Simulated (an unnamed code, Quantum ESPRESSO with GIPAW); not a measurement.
# Ca(OH)2 (Portlandite): recovering the 43Ca shift from two magnetic fields

The line of one Ca site of Ca(OH)2 (Portlandite) (atom 1; CaO6; site symmetry -3m) is simulated from calculated parameters (GIPAW shift with PBEsol, against aqueous Ca2+; field gradient by the unnamed code). Under fast MAS the central transition of 43Ca (spin 7/2, |γ|/2π = 2.8689 MHz/T) has its centre of gravity at 54.59 ppm at 9.4 T and at 66.51 ppm at 16.4 T. The cell is the P-3m1 form of a database entry, atoms relaxed, static and at 0 K.

**Task.** Recover the isotropic shift and the quadrupolar product P_Q. What does that say of C_Q?

1. The centre of gravity is δ_cg = δ_iso − (3/40) F (P_Q/ν0)² × 10⁶, with F = [I(I+1) − 3/4]/[I²(2I−1)²] = 0.03401: a straight line in 1/ν0².

2. ν0 = 26.97 and 47.05 MHz, so 1/ν0² = 1.3750e-03 and 4.5173e-04 MHz⁻².

3. The slope is (54.59 − 66.51) / (1.3750e-03 − 4.5173e-04) = -1.2910e+04 ppm MHz², and the intercept δ_iso = 66.51 − slope × 4.5173e-04 = 72.3 ppm.

4. P_Q = √(−slope / [(3/40) F × 10⁶]) = 2.25 MHz.

5. P_Q = |C_Q|√(1 + η²/3), so |C_Q| lies between 1.95 (η = 1) and 2.25 MHz (η = 0); the axis through the site fixes η = 0. The calculation has |C_Q| = 2.25 MHz, η_Q = 0.00 and δ_iso = 72.3 ppm. Reading the 9.4 T position as the shift would be off by -17.7 ppm.

Wall times in the study that this comes from, which may hold more runs than are used here (PBEsol, CaH2O2, 5 atoms, k-mesh 6×6×4), on shared hosts:

| program | run | cutoff | hardware | wall time |
| --- | --- | --- | --- | --- |
| unnamed code | SCF and fields at the nuclei | 420 eV | 4 threads of Arm Neoverse V2 | 0.9 s |

Each time is that of one step. Some steps read the files of earlier runs, which need not all be listed here.

[Hosts, paths, dates, database ids (printed as entryN), source tags and the programs' standing remarks are cut or masked in the printed files.]

[This study's Quantum ESPRESSO runs used a patched development version (8.0dev).]
